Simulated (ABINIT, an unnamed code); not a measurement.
# A GW chain in ABINIT: MgO (P6_3/mmc), part 3 of 3

Wanted: ground state, empty states, screening and self-energy for MgO (P6_3/mmc).

ABINIT 10.8.3; LDA and many-body steps on it, plane waves. Known limits of the many-body steps: not at the basis limit; coarse k mesh.

So far. Step 3 (Bands along the symmetry lines): The gap is 3.366 eV, as in the run before at this level. Step 4 (Empty states on the mesh, 3×3×4 mesh, 41 bands): On this mesh the gap is 3.366 eV.

### 5. Screening, 3×3×4 mesh, 37 bands, screening to 98 eV

The RPA dielectric matrix is built and inverted for each q.

This step: RPA screening on LDA, plane waves, norm-conserving pseudopotentials.

File run.abi:

```
acell 3*1.0 Angstrom
rprim 
  3.486377862706 0.000000000024 0.000000000000
  -1.743188931373 3.019291796283 0.000000000000
  0.000000000000 0.000000000000 4.178041220000
ntypat 2
znucl 12 8
natom 4
typat 1 1 2 2
xred 
  0.666666666667 0.333333333333 0.750000000000
  0.333333333333 0.666666666667 0.250000000000
  0.666666666667 0.333333333333 0.250000000000
  0.333333333333 0.666666666667 0.750000000000
pp_dirpath "pseudos"
pseudos "Mg.upf, O.upf"
ecut 38
ngkpt 3 3 4
nshiftk 1
shiftk 0 0 0
kptopt 1
chksymbreak 0
istwfk *1
occopt 1
irdwfk 1
optdriver 3
nband 37
ecuteps 3.6
inclvkb 2
awtr 1
symchi 1
indata_prefix "in"
outdata_prefix "out"
tmpdata_prefix "tmp"
```

Launch:

```bash
$ OMP_NUM_THREADS=1 mpirun -n 4 abinit run.abi > log
```

Numbers of over 12 decimals in the logs are rounded to 6 here.

The log of the run:

```text
.Version 10.8.3 of ABINIT. v10.8.2 released Aug 2026.

 Symmetries : space group P6_3/m m c (#194); Bravais hP (primitive hexag.)
[... echo of the input left out ...]
== DATASET  1 ==================================================================
-   mpi_nproc: 4, omp_nthreads: 1 (-1 if OMP is not activated)

--- !DatasetInfo
iteration_state: {dtset: 1, }
dimensions: {natom: 4, nkpt: 9, mband: 37, nsppol: 1, nspinor: 1, nspden: 1, mpw: 3333, }
cutoff_energies: {ecut:  38.0, pawecutdg:  -1.0, }
electrons: {nelect:   3.20000000E+01, charge:   0.00000000E+00, occopt:   1.00000000E+00, tsmear:   1.00000000E-02, }

 SCREENING: Calculation of the susceptibility and dielectric matrices

 Based on a program developped by R.W. Godby, V. Olevano, G. Onida, and L. Reining.
 Incorporated in ABINIT by V. Olevano, G.-M. Rignanese, and M. Torrent.
.Using double precision arithmetic ; gwpc =  8

[... cell and pseudopotentials left out ...]
--------------------------------------------------------------------------------

 ==== K-mesh for the wavefunctions ====
 Number of points in the irreducible wedge :     9
[... list of points left out ...]
 Together with 24 symmetry operations and time-reversal symmetry
 yields    36 points in the full Brillouin Zone.

 ==== Q-mesh for the screening function ====
 Number of points in the irreducible wedge :     9
[... list of points left out ...]
 Together with 24 symmetry operations and time-reversal symmetry
 yields    36 points in the full Brillouin Zone.

 setmesh: FFT mesh size selected  =    24x   24x   30
          total number of points  =        17280

 vcoul_init : cutoff-mode = AUXILIARY_FUNCTION
 q-points for optical limit:   1
     1)      0.000010    0.000020    0.000030

- screening: taking advantage of time-reversal symmetry
- Maximum band index for partially occupied states nbvw = 16
- Remaining bands to be divided among processors   nbcw = 21
- Number of bands treated by each node ~5

 Number of electrons calculated from density =   32.0000; Expected =   32.0000
 average of density, n =  0.107820
 r_s =    1.3034
 omega_plasma =   31.6742 [eV]

 calculating chi0 at frequencies [eV] :
  1    0.000000E+00    0.000000E+00
  2    0.000000E+00    3.167424E+01

--------------------------------------------------------------------------------
  q-point number  1        q = ( 0.000000, 0.000000, 0.000000) [r.l.u.]
--------------------------------------------------------------------------------
[... chi0 elements left out ...]
 For q-point:  0.000010 0.000020 0.000030
  dielectric constant =   2.9677
  dielectric constant without local fields =   3.1598

  Average fulfillment of the sum rule on Im[epsilon] for q-point    1 :     20.45  [%]
[... wings left out ...]
  q-point number  2        q = ( 0.333333, 0.000000, 0.000000) [r.l.u.]
--------------------------------------------------------------------------------
[... chi0 elements left out ...]
  Average fulfillment of the sum rule on Im[epsilon] for q-point    2 :     29.69  [%]

 [... 7 further q-points ...]
```

Numbers from this step:

| Item | Value |
| --- | --- |
| ε∞ with local fields, on this mesh, along the program's q direction | 2.968 |
| the same without local fields | 3.160 |
| plasma frequency | 31.67 eV |
| plane waves in the screening matrix | 97 |

Local fields lower ε∞ by 6 %. On a Γ-centred mesh this coarse the value itself is usually too large, while a short band sum pulls it down.

### 6. Self-energy, 3×3×4 mesh, 37 bands, screening to 98 eV

The self-energy is evaluated for the states that the input lists, and the levels follow from it, in one-shot runs by the linearised quasiparticle equation.

This step: G0W0 on LDA, plane waves, norm-conserving pseudopotentials.

Changes to run.abi since step 5:

```diff
@@ -25,8 +25,15 @@
 irdwfk 1
-optdriver 3
+optdriver 4
 nband 37
+gwcalctyp 0
+ecutsigx 38
+symsigma 1
+nkptgw 1
+kptgw 
+  0.0000000000 0.0000000000 0.0000000000
+bdgw 
+  14 18
 ecuteps 3.6
-inclvkb 2
-awtr 1
-symchi 1
+irdscr 1
+ppmodel 1
 indata_prefix "in"
```

The log of the run:

```text
.Version 10.8.3 of ABINIT. v10.8.2 released Aug 2026.

 Symmetries : space group P6_3/m m c (#194); Bravais hP (primitive hexag.)
[... echo of the input left out ...]
== DATASET  1 ==================================================================
-   mpi_nproc: 4, omp_nthreads: 1 (-1 if OMP is not activated)

--- !DatasetInfo
iteration_state: {dtset: 1, }
dimensions: {natom: 4, nkpt: 9, mband: 37, nsppol: 1, nspinor: 1, nspden: 1, mpw: 3333, }
cutoff_energies: {ecut:  38.0, pawecutdg:  -1.0, }
electrons: {nelect:   3.20000000E+01, charge:   0.00000000E+00, occopt:   1.00000000E+00, tsmear:   1.00000000E-02, }

 SIGMA: Calculation of the GW corrections

 Based on a program developped by R.W. Godby, V. Olevano, G. Onida, and L. Reining.
 Incorporated in ABINIT by V. Olevano, G.-M. Rignanese, and M. Torrent.
.Using double precision arithmetic ; gwpc =  8

[... cell and pseudopotentials left out ...]
--------------------------------------------------------------------------------

 ==== K-mesh for the wavefunctions ====
 Number of points in the irreducible wedge :     9
[... list of points left out ...]
 Together with 24 symmetry operations and time-reversal symmetry
 yields    36 points in the full Brillouin Zone.

 ==== Q-mesh for screening function ====
 Number of points in the irreducible wedge :     9
[... list of points left out ...]
 Together with 24 symmetry operations and time-reversal symmetry
 yields    36 points in the full Brillouin Zone.

 vcoul_init : cutoff-mode = AUXILIARY_FUNCTION
 q-points for optical limit:   1
     1)      0.000010    0.000020    0.000030
 setmesh: FFT mesh size selected  =    36x   36x   48
          total number of points  =        62208

 Number of electrons calculated from density =   32.0000; Expected =   32.0000
 average of density, n =  0.107820
 r_s =    1.3034
 omega_plasma =   31.6742 [eV]

 === KS Band Gaps ===
  >>>> For spin  1
   Minimum direct gap =   3.3664 [eV], located at k-point      :   0.0000  0.0000  0.0000
   Fundamental gap    =   3.3664 [eV], Top of valence bands at :   0.0000  0.0000  0.0000
                                       Bottom of conduction at :   0.0000  0.0000  0.0000
 SIGMA fundamental parameters:
 PLASMON POLE MODEL  1
 number of plane-waves for SigmaX                 3327
 number of plane-waves for SigmaC and W             97
 number of plane-waves for wavefunctions          3327
 number of bands                                    37
 number of independent spin polarizations            1
 number of spinorial components                      1
 number of k-points in IBZ                           9
 number of q-points in IBZ                           9
 number of symmetry operations                      24
 number of k-points in BZ                           36
 number of q-points in BZ                           36
 number of frequencies for dSigma/dE                 9
 frequency step for dSigma/dE [eV]                0.25
 number of omega for Sigma on real axis              0
 max omega for Sigma on real axis  [eV]           0.00
 zcut for avoiding poles [eV]                     0.10

 EPSILON^-1 parameters (SCR file):
 dimension of the eps^-1 matrix on file             97
 dimension of the eps^-1 matrix used                97
 number of plane-waves for wavefunctions          3327
 number of bands                                    37
 number of q-points in IBZ                           9
 number of frequencies                               2
 number of real frequencies                          1
 number of imag frequencies                          1

 matrix elements of self-energy operator (all in [eV])

 Perturbative Calculation

--- !SelfEnergy_ee
iteration_state: {dtset: 1, }
kpoint     : [   0.000,    0.000,    0.000, ]
spin       : 1
KS_gap     :    3.366
QP_gap     :    5.587
Delta_QP_KS:    2.221
data: !SigmaeeData |
     Band     E0 <VxcDFT>   SigX SigC(E0)      Z dSigC/dE  Sig(E)    E-E0       E
       14   2.123 -18.920 -24.451   4.559   0.799  -0.251 -19.697  -0.777   1.346
       15   2.123 -18.920 -24.451   4.559   0.799  -0.251 -19.697  -0.777   1.346
       16   2.920 -19.927 -25.206   4.487   0.803  -0.245 -20.563  -0.637   2.283
       17   6.286 -11.373  -6.894  -2.636   0.859  -0.164  -9.789   1.584   7.870
       18  12.186 -10.863  -5.032  -3.234   0.865  -0.157  -8.617   2.246  14.432

== END DATASET(S) ==============================================================
================================================================================

 -outvars: echo values of variables after computation  --------
           etotal      0.0000000000E+00
            nband          37
             nkpt           9
          spgroup         194
 [... the other variables as echoed above ...]

 Calculation completed.
```

This step gave:

| Item | Value |
| --- | --- |
| G0W0 gap on the points computed | 5.587 eV |
| starting gap on the mesh | 3.366 eV |
| k of the valence top | 0, 0, 0 |
| k of the conduction bottom | 0, 0, 0 |
| Z at the valence top | 0.803 |
| Z at the conduction bottom | 0.859 |
| least direct G0W0 gap on the computed points | 5.587 eV |

The gap on the mesh goes from 3.37 eV to 5.59 eV, a correction of +2.22 eV.

Limits: finite bands, cutoff and mesh; coarse k mesh. v1 is the top filled band, c1 the lowest empty one. Levels before and after the correction, in eV, zero at the valence-band top of each column:

```
           conduction bottom  valence top
Kohn-Sham               3.37         0.00
     G0W0               5.59         0.00
```

```
             level  energy (eV)
Kohn-Sham  Γ v3-v2       -0.797
Kohn-Sham     Γ v1        0.000
Kohn-Sham     Γ c1        3.366
Kohn-Sham     Γ c2        9.266
     G0W0  Γ v3-v2       -0.937
     G0W0     Γ v1        0.000
     G0W0     Γ c1        5.587
     G0W0     Γ c2       12.149
```

### 8. What came out

| Property | Result |
| --- | --- |
| LDA gap | 3.37 eV, direct |
| G0W0 gap on the mesh | 5.59 eV |
| GW settings | 3×3×4 mesh, 37 bands, screening to 98 eV, Godby-Needs plasmon pole |
| known limits | not at the basis limit; coarse k mesh |

G0W0 moves the gap on the mesh from 3.37 eV to 5.59 eV (+2.22 eV), with Z of 0.80 and 0.86 at the edges. Local fields lower the RPA ε∞ on this mesh from 3.16 to 2.97; a Γ-centred mesh this coarse tends to raise both, most where the direct gap is narrow, while a short band sum lowers them. Only 1 of the mesh's irreducible points was corrected, so a valley elsewhere could overtake. Bands and cutoff are finite, so the gap is not at the basis limit. The miss can reach some tenths of an eV and take either sign; the mesh is an error of its own. In the G0W0 run levels were corrected at 1 k point alone, so a gap called «on the mesh» is the least over those, and an edge elsewhere would be missed. The 3×3×4 mesh is coarse for this cell, which bears on the long-range parts of exchange and screening.

[Paths, hosts, dates, memory and timing lines, banners, echoed tables and standing remarks are left out of the program output.]

[Logs are printed without paths, hosts, clocks, repeated set-up lines and the standing remarks that a program may print on its own settings, such as how far it seeks lower states.]

[Runs of the session that timed out or met a known fault of the program may be left out.]

[Hosts, paths, dates, database ids (printed as entryN), source tags and the programs' standing remarks are cut or masked in the printed files.]

[G0W0 gaps are taken among the corrected bands and points alone; a level outside them can change the order at an edge.]

[Where the unnamed code stands beside ABINIT at settings called matched, ABINIT's density can come from a denser mesh and the files from another edition; pairs whose starting gaps differed by over 0.03 eV were left out, so agreement reads better than it is.]
